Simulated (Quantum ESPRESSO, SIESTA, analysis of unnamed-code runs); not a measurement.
# V_O in Cu2O (Pn-3m): how far do the levels depend on the basis and the k-points? (SIESTA), part 2 of 4

Question: at which Fermi levels does V_O in Cu2O (Pn-3m) change its charge, and how much of the answer depends on the basis and the k-points? The model is a cell of 72 host atoms with 1 O taken out.

SIESTA 5.4.2; SIESTA numerical-orbital DFT, PBEsol, DZP basis, PseudoDojo 0.4.1 potentials converted to PSML; charged supercells in a uniform background, point-charge correction with alignment at far sites.

So far. Step 2 (Band edges): The gap at this level is 0.46 eV.

In doubt: a PseudoDojo file used here is known to give poor structures and forces, which bears on pressures, cells, forces and phonons.

## Step 3: Relaxing each charge state

Level of this step: SIESTA numerical-orbital DFT, PBEsol, DZP basis, PseudoDojo 0.4.1 potentials converted to PSML; relaxation of all atoms of a defect supercell at fixed charge in a uniform background (SIESTA).

Each state starts from the atoms near the defect displaced at random, so that no symmetry of the ideal site is imposed. An odd electron count needs spin polarisation, and the total moment is held fixed to keep the state apart from its neighbours in spin. Basis functions without a nucleus stand at the vacant site, for electrons that may collect there. Charge −1 is shown in full.

Contents of defect.fdf:

```
SystemName                      Cu48O23
SystemLabel                     defect
NumberOfSpecies                 3
NumberOfAtoms                   72
%block ChemicalSpeciesLabel
  1   29 Cu
  2    8 O
  3   -8 O_ghost
%endblock ChemicalSpeciesLabel
LatticeConstant                 1.0 Ang
%block LatticeVectors
     8.487276000     4.243638000     0.000000000
    -8.487276000     8.487276000     0.000000000
     0.000000000     0.000000000     8.487276000
%endblock LatticeVectors
AtomicCoordinatesFormat         Fractional
%block AtomicCoordinatesAndAtomicSpecies
     0.166666745     0.041666686     0.125000059  1
     0.500000078     0.375000020     0.125000059  1
     0.833333412     0.208333353     0.125000059  1
     0.166666588     0.291666647     0.125000059  1
     0.499999922     0.124999980     0.125000059  1
     0.833333255     0.458333314     0.125000059  1
     0.000000000     0.125000059     0.374999941  1
     0.329643033     0.459982080     0.377482383  1
     0.666666667     0.291666726     0.374999941  1
     0.000000000     0.374999941     0.374999941  1
     0.333333333     0.208333274     0.374999941  1
     0.666666667     0.041666608     0.374999941  1
     0.000000000     0.000000000     0.000000000  2
     0.333333333     0.333333333     0.000000000  2
     0.666666667     0.166666667     0.000000000  2
     0.000000000     0.250000000     0.250000000  2
     0.333333333     0.083333333     0.250000000  2
     0.664490977     0.416340044     0.255411667  2
     0.166666745     0.041666686     0.625000059  1
     0.498438929     0.375351255     0.619444489  1
     0.833333412     0.208333353     0.625000059  1
     0.166666588     0.291666647     0.625000059  1
     0.499999922     0.124999980     0.625000059  1
     0.835394473     0.458493888     0.619552625  1
     0.000000000     0.125000059     0.874999941  1
     0.333333333     0.458333392     0.874999941  1
     0.666666667     0.291666726     0.874999941  1
     0.000000000     0.374999941     0.874999941  1
     0.333333333     0.208333274     0.874999941  1
     0.666666667     0.041666608     0.874999941  1
     0.003029032     0.004223608     0.499406010  2
     0.328036571     0.331013998     0.498921748  2
     0.666666667     0.166666667     0.500000000  2
     0.000000000     0.250000000     0.750000000  2
     0.333333333     0.083333333     0.750000000  2
     0.661791686     0.413511177     0.750683982  2
     0.166666745     0.541666686     0.125000059  1
     0.500000078     0.875000020     0.125000059  1
     0.833832800     0.706911177     0.119555908  1
     0.166666588     0.791666647     0.125000059  1
     0.498540164     0.620687365     0.123932184  1
     0.833333255     0.958333314     0.125000059  1
    -0.003192979     0.627575095     0.374308309  1
     0.333333333     0.958333392     0.374999941  1
     0.669325410     0.793315286     0.379981643  1
    -0.004436147     0.872333256     0.377777357  1
     0.328314363     0.708695844     0.373934255  1
     0.671977745     0.544207984     0.375163441  1
     0.000000000     0.500000000     0.000000000  2
     0.333333333     0.833333333     0.000000000  2
     0.661522883     0.665697230     0.002177090  2
    -0.001368353     0.749865451     0.255702045  2
     0.333403321     0.583075136     0.255877787  2
     0.672108478     0.918462469     0.251005916  2
     0.166666745     0.541666686     0.625000059  1
     0.499440145     0.878932249     0.623910400  1
     0.834755921     0.704860292     0.626764067  1
     0.166666588     0.791666647     0.625000059  1
     0.501726272     0.626649089     0.619671986  1
     0.832545333     0.961163748     0.628959478  1
     0.000000000     0.625000059     0.874999941  1
     0.333333333     0.958333392     0.874999941  1
     0.663560965     0.790832995     0.879883411  1
     0.000000000     0.874999941     0.874999941  1
     0.333333333     0.708333274     0.874999941  1
     0.662533257     0.543329822     0.874029244  1
    -0.001469035     0.495722777     0.498695223  2
     0.329112925     0.830254314     0.502544621  2
    -0.001622744     0.746649732     0.753795038  2
     0.327942636     0.582364411     0.748685875  2
     0.662777038     0.914169699     0.746389325  2
     0.666666667     0.666666667     0.500000000  3
%endblock AtomicCoordinatesAndAtomicSpecies
%block kgrid.MonkhorstPack
    1   0   0  0.25
    0   1   0  0.25
    0   0   1  0.25
%endblock kgrid.MonkhorstPack
XC.Functional                   GGA
XC.Authors                      PBEsol
PAO.BasisSize                   DZP
PAO.EnergyShift                 0.005 Ry
Mesh.Cutoff                     300 Ry
NetCharge                       -1.0
Spin                            polarized
%block DM.InitSpin
    57   1.000
%endblock DM.InitSpin
Spin.Fix                        true
Spin.Total                      1.0
OccupationFunction              FD
ElectronicTemperature           0.01 eV
MaxSCFIterations                150
SCF.MustConverge                true
SCF.Mixer.Method                Pulay
SCF.Mixer.Weight                0.1
SCF.Mixer.History               10
SCF.DM.Tolerance                3.0e-4
SCF.H.Tolerance                 3.0e-3 eV
WriteForces                     true
Charge.Mulliken                 end
SaveRho                         true
SaveElectrostaticPotential      true
Charge.Hirshfeld                end
Charge.Voronoi                  end
MD.TypeOfRun                    Broyden
MD.Steps                        90
MD.MaxForceTol                  0.04 eV/Ang
MD.MaxDispl                     0.15 Ang
WriteCoorStep                   true
AtomCoorFormatOut               Fractional
%block Geometry.Constraints
  atom [72]
%endblock Geometry.Constraints
```

On the command line:

```bash
> OMP_NUM_THREADS=1 siesta defect.fdf > defect.out
```

The program printed:

```text
Version         : 5.4.2

                           ***********************
                           *  WELCOME TO SIESTA  *
                           ***********************

[...]
reinit: Reading from file defect.fdf

reinit: -----------------------------------------------------------------------
reinit: System Name: Cu48O23
reinit: -----------------------------------------------------------------------
reinit: System Label: defect
reinit: -----------------------------------------------------------------------

[...]
initatom: Reading input for the pseudopotentials and atomic orbitals ----------
Species number:   1 Atomic number:   29 Label: Cu
Species number:   2 Atomic number:    8 Label: O
Species number:   3 Atomic number:   -8 Label: O_ghost (floating PAOs)

[... pseudopotential checks and orbital generation ...]

prinput: Basis input

PAO.BasisType split

%block ChemicalSpeciesLabel
    1   29 Cu                      # Species index, atomic number, species label
    2    8 O                       # Species index, atomic number, species label
    3   -8 O_ghost                 # Species index, atomic number, species label
%endblock ChemicalSpeciesLabel

%block PAO.Basis                 # Define Basis set
# WARNING: This information might be incomplete!
Cu                    5                    # Species label, number of l-shells
 n=3   0   1                         # n, l, Nzeta
   2.281
   1.000
 n=4   0   2                         # n, l, Nzeta
   6.817      4.710
   1.000      1.000
 n=3   1   1                         # n, l, Nzeta
   2.547
   1.000
 n=4   1   1                         # n, l, Nzeta
   6.817
   1.000
 n=3   2   2                         # n, l, Nzeta
   4.548      2.614
   1.000      1.000
O                     2                    # Species label, number of l-shells
 n=2   0   2                         # n, l, Nzeta
   3.812      2.360
   1.000      1.000
 n=2   1   2 P   1                   # n, l, Nzeta, Polarization, NzetaPol
   4.715      2.899
   1.000      1.000
O_ghost               2                    # Species label, number of l-shells
 n=2   0   2                         # n, l, Nzeta
   3.812      2.360
   1.000      1.000
 n=2   1   2 P   1                   # n, l, Nzeta, Polarization, NzetaPol
[...]
%endblock PAO.Basis

prinput: ----------------------------------------------------------------------

coor:   Atomic-coordinates input format  =     Fractional

[...]
siesta: System type = bulk

initatomlists: Number of atoms, orbitals, and projectors:     72  1224  1163

[... echo of the settings ...]

siesta: k-grid: Number of k-points = 1
siesta: k-points from Monkhorst-Pack grid
siesta: k-cutoff (effective) =     4.244 Ang
siesta: k-point supercell and displacements
siesta: k-grid:     1     0     0      0.250
siesta: k-grid:     0     1     0      0.250
siesta: k-grid:     0     0     1      0.250

diag: Algorithm                                     = D&C
diag: Absolute tolerance                            =  0.100E-15
diag: Orthogonalization factor                      =  0.100E-05

superc: Internal auxiliary supercell:     3 x     3 x     3  =      27
superc: Number of atoms, orbitals, and projectors:   1944  33048  31401

siesta: Constraint (1): pos
  [ 72 ]

                     ====================================
                        Begin Broyden opt. move =      0
                     ====================================

[...]
superc: Internal auxiliary supercell:     3 x     3 x     3  =      27
superc: Number of atoms, orbitals, and projectors:   1944  33048  31401

outcell: Unit cell vectors (Ang):
        8.487276    4.243638    0.000000
       -8.487276    8.487276    0.000000
        0.000000    0.000000    8.487276

outcell: Cell vector modules (Ang)   :    9.489063   12.002821    8.487276
outcell: Cell angles (23,13,12) (deg):     90.0000     90.0000    108.4349
outcell: Cell volume (Ang**3)        :    917.0568
[...]
Initializing Density Matrix...

[...]
DM filled with atomic data (user-defined):

InitMesh: MESH = 96 x 120 x 90 = 1036800
InitMesh: Mesh cutoff (required, used) =   300.000   306.941 Ry

[...]
iscf     Eharris(eV)        E_KS(eV)     FreeEng(eV)     dDmax     Ef_up Ef_dn(eV) dHmax(eV)
   scf:    1  -254132.169234  -256592.263641  -256592.269735  2.160244  1.515848  1.443821 35.075968
[...]
scf:    2  -248937.568099  -255104.596329  -255104.598426  1.645393 -1.718612 -1.806294 70.313699
[...]
scf:    3  -258868.980859  -257555.892039  -257555.892039  1.601593 -2.759977 -3.287112 14.993115
[...]
scf:    4  -257771.315343  -257692.027730  -257692.027730  0.210219 -2.060528 -2.669063  5.284261
[...]
scf:    5  -257654.345180  -257674.563156  -257674.563156  0.055063 -2.255462 -2.924657  7.737381
[...]
scf:    6  -257717.734634  -257703.448287  -257703.448291  0.129660 -1.821713 -2.430115  1.165309
[...]
scf:    7  -257704.542360  -257704.031937  -257704.031941  0.016775 -1.791884 -2.388605  0.746832
[...]
scf:    8  -257704.859158  -257704.523778  -257704.523784  0.033825 -1.756650 -2.344844  0.334394
[...]
scf:    9  -257704.457632  -257704.572428  -257704.572437  0.036355 -1.733188 -2.324723  0.399587
[...]
scf:    4  -257707.216722  -257707.216226  -257707.216227  0.000444 -1.919574 -2.523051  0.062847
[...]
scf:    5  -257707.216784  -257707.216553  -257707.216554  0.000606 -1.918848 -2.518713  0.042416
[...]
scf:    6  -257707.216718  -257707.216651  -257707.216651  0.000591 -1.918475 -2.514656  0.020236
[...]
scf:    7  -257707.216686  -257707.216670  -257707.216671  0.000318 -1.918473 -2.512666  0.008496
[...]
scf:    8  -257707.216680  -257707.216676  -257707.216677  0.000176 -1.918560 -2.511672  0.002114
     spin moment: {S} , |S| = {        0.0        0.0    1.00000 }     1.00000

SCF Convergence by DM+H criterion
[...]
SCF cycle converged after 8 iterations

[...]
siesta: E_KS(eV) =          -257707.2167

siesta: Atomic forces (eV/Ang):
     1    0.007056   -0.012500    0.000405
     2   -0.031806    0.030171    0.011885
     3    0.005620    0.019612    0.002930
     4   -0.014326    0.011085    0.002361
     5   -0.006589   -0.014860    0.000052
     6   -0.026908    0.027307    0.012700
     7    0.012147    0.003551    0.008781
     8    0.003473   -0.005958   -0.006776
     9   -0.010189    0.011631    0.002892
    10    0.011888    0.009619    0.003397
[...]
68   -0.004155   -0.007875    0.004672
    69   -0.018890   -0.004409   -0.016178
    70    0.009398    0.010333   -0.005277
    71    0.011608    0.025727    0.003893
    72    0.001999   -0.001830    0.002048
   Tot   -0.006806   -0.014959    0.020616
   Max    0.036177
   Res    0.015054    sqrt( Sum f_i^2 / 3N )
   Max    0.036177    constrained

Stress tensor Voigt[x,y,z,yz,xz,xy] (kbar):       21.34       21.47       21.82        0.75        1.15        0.52
[...]
outcoor: Relaxed atomic coordinates (fractional):
    0.16298084    0.03979315    0.12223771   1       1  Cu
    0.50514529    0.38129157    0.13116003   1       2  Cu
    0.83440878    0.20927091    0.12641110   1       3  Cu
    0.17017428    0.29372997    0.12147451   1       4  Cu
    0.49969230    0.12475115    0.12569773   1       5  Cu
    0.82787808    0.46185833    0.13439610   1       6  Cu
   -0.00090536    0.12478026    0.37397858   1       7  Cu
    0.33713773    0.46226586    0.37747476   1       8  Cu
    0.66717717    0.29917853    0.37337401   1       9  Cu
   -0.00135541    0.37682878    0.37597915   1      10  Cu
[...]
-0.00723781   -0.00592195   -0.00028656   2      13  O
    0.34003367    0.34015343   -0.00146479   2      14  O
    0.66716153    0.16701144    0.00060657   2      15  O
    0.00353328    0.25244199    0.24950623   2      16  O
    0.33079802    0.08056709    0.24851248   2      17  O
    0.66548027    0.43493017    0.26880293   2      18  O
[...]
0.00081876   -0.00024478    0.50103785   2      31  O
    0.33090233    0.33318838    0.49921728   2      32  O
    0.66582916    0.16628952    0.48705111   2      33  O
   -0.00477688    0.24916007    0.75182362   2      34  O
[...]
0.33322557    0.95529751    0.87677897   1      62  Cu
    0.66468090    0.78887118    0.87233891   1      63  Cu
   -0.00557608    0.86941902    0.86996704   1      64  Cu
    0.33770691    0.70585103    0.86824534   1      65  Cu
    0.66518855    0.54359647    0.86950518   1      66  Cu
    0.00530988    0.50267538    0.50570330   2      67  O
    0.32576544    0.83117672    0.50677547   2      68  O
   -0.02586908    0.74320421    0.73480303   2      69  O
    0.35755814    0.59011679    0.73299608   2      70  O
    0.66464218    0.91557066    0.74985058   2      71  O
    0.66666667    0.66666667    0.50000000   3      72  O_ghost

[...]
siesta: Final energy (eV):
siesta:  Band Struct. =  -36546.523507
siesta:       Kinetic =  120584.896359
siesta:       Hartree =   90674.135008
[...]
siesta:         Exch. =  -30896.132453
siesta:         Corr. =   -1837.438376
[...]
siesta:   Exch.-corr. =  -32733.570828
siesta:  Ion-electron = -304275.864759
siesta:       Ion-ion = -131956.812455
[...]
siesta:         Total = -257707.216676
siesta:      Fermi_up =      -1.918560
siesta:      Fermi_dn =      -2.511672

siesta: Stress tensor (static) (eV/Ang**3):
siesta:     0.013321    0.000327    0.000718
siesta:     0.000326    0.013401    0.000466
siesta:     0.000718    0.000466    0.013616

siesta: Cell volume =        917.056799 Ang**3

siesta: Pressure (static):
siesta:                Solid            Molecule  Units
siesta:          -0.00014645         -0.00014539  Ry/Bohr**3
siesta:          -0.01344611         -0.01334870  eV/Ang**3
siesta:         -21.54303762        -21.38697685  kBar

[...]
mulliken: Qtot =      526.000

[...]
mulliken: Qtot =      525.000

Mulliken Atomic Populations:
Atom #   charge [q] valence [e]      Sz [e]  Species
     1     0.416056   18.583944    0.021344  Cu
     2     0.386226   18.613774    0.020060  Cu
     3     0.439869   18.560131    0.020778  Cu
     4     0.408825   18.591175    0.020563  Cu
     5     0.436935   18.563065    0.016764  Cu
     6     0.386969   18.613031    0.015671  Cu
     7     0.403224   18.596776    0.026023  Cu
     8     0.435082   18.564918    0.029294  Cu
     9     0.385048   18.614952    0.017168  Cu
    10     0.402415   18.597585    0.016981  Cu
[...]
13    -0.848280    6.848280    0.006589  O
    14    -0.846764    6.846764    0.006341  O
    15    -0.874035    6.874035    0.006491  O
    16    -0.861497    6.861497    0.007649  O
    17    -0.864036    6.864036    0.006761  O
    18    -0.793888    6.793888    0.006429  O
[...]
31    -0.860289    6.860289    0.007292  O
    32    -0.863882    6.863882    0.005926  O
    33    -0.841063    6.841063    0.006930  O
    34    -0.851080    6.851080    0.007710  O
[...]
62     0.417943   18.582057    0.018335  Cu
    63     0.443766   18.556234    0.013004  Cu
    64     0.386902   18.613098    0.018878  Cu
    65     0.402281   18.597719    0.009336  Cu
    66     0.438264   18.561736    0.006241  Cu
    67    -0.864742    6.864742    0.006496  O
    68    -0.864735    6.864735    0.007631  O
    69    -0.798191    6.798191    0.003939  O
    70    -0.802343    6.802343    0.009417  O
    71    -0.868817    6.868817    0.006901  O
    72     5.313654    0.686346    0.004541  O_ghost
 Total     5.000000                1.000000

[...]
Job completed
```

The steps and moves of this run count from the displaced start.

The steps of the relaxation:

```
step  energy less that of the first step (eV)  largest force (eV/Å)
   0                                   0.0000                2.5525
   1                                  -0.7135                1.8085
   2                                  -1.0403                1.4516
   3                                  -1.5395                1.0232
   4                                  -2.0793                0.7088
   5                                  -2.1998                0.5762
   6                                  -2.4099                0.2937
   7                                  -2.2575                0.9410
   8                                  -2.3730                0.7690
   9                                  -2.4394                0.7283
  10                                  -2.5462                0.1792
  11                                  -2.5616                0.0810
  12                                  -2.5587                0.3162
  13                                  -2.5795                0.0513
```

The atoms that moved most (Å):

```
atom      dx      dy      dz  length
Cu57  -0.258  -0.190  -0.221   0.389
Cu48  -0.249   0.167   0.205   0.363
Cu45   0.201  -0.226   0.181   0.353
Cu59   0.205   0.181  -0.175   0.325
 O70   0.186   0.191  -0.133   0.298
 O69  -0.176  -0.132  -0.161   0.273
 O54   0.125  -0.191   0.145   0.271
 O18  -0.149   0.162   0.114   0.248
```

Neighbours of the ideal centre at the end:

```
atom  distance (Å)
Cu48         1.467
Cu57         1.470
Cu45         1.472
Cu59         1.475
 O18         3.401
 O54         3.408
 O69         3.411
 O70         3.414
Cu46         3.437
Cu60         3.460
Cu43         3.461
Cu66         3.465
Cu20         3.465
 Cu8         3.468
Cu41         3.469
```

Energies on the run's own zero. States near gap, by row:

```
spin  k  band  energy (eV)  filled by count
  up  0   522       -3.291                1
  up  0   523       -3.251                1
  up  0   524       -3.172                1
  up  0   525       -3.049                1
  up  0   526       -2.045                1
  up  0   527       -1.792                0
  up  0   528       -1.638                0
  up  0   529       -1.462                0
  up  0   530       -1.254                0
down  0   521       -3.295                1
down  0   522       -3.271                1
down  0   523       -3.231                1
down  0   524       -3.153                1
down  0   525       -3.027                1
down  0   526        -2.01                0
down  0   527       -1.772                0
down  0   528       -1.621                0
down  0   529       -1.437                0
```

(Continued in part 3 of 4.)

[Logs are printed without paths, hosts, clocks, repeated set-up lines and the standing remarks that a program may print on its own settings, such as how far it seeks lower states.]

[Hosts, paths, dates, database ids (printed as entryN), source tags and the programs' standing remarks are cut or masked in the printed files.]

[For some hosts the program warned that the k-mesh of the response run may be too coarse for force constants and the static dielectric constant; such warnings are not shown here.]

[Charge tables in the logs are Mulliken or Hirshfeld populations, whose sizes and signs can differ; where basis functions stand at a vacancy, SIESTA counts their charge against the missing atom's valence.]

[In relaxation paths of CP2K, step 0 can be the structure after the first move, since the trajectory file begins there, and the last row can be the final structure solved once more.]

[This study's Quantum ESPRESSO runs used version 7.5.]
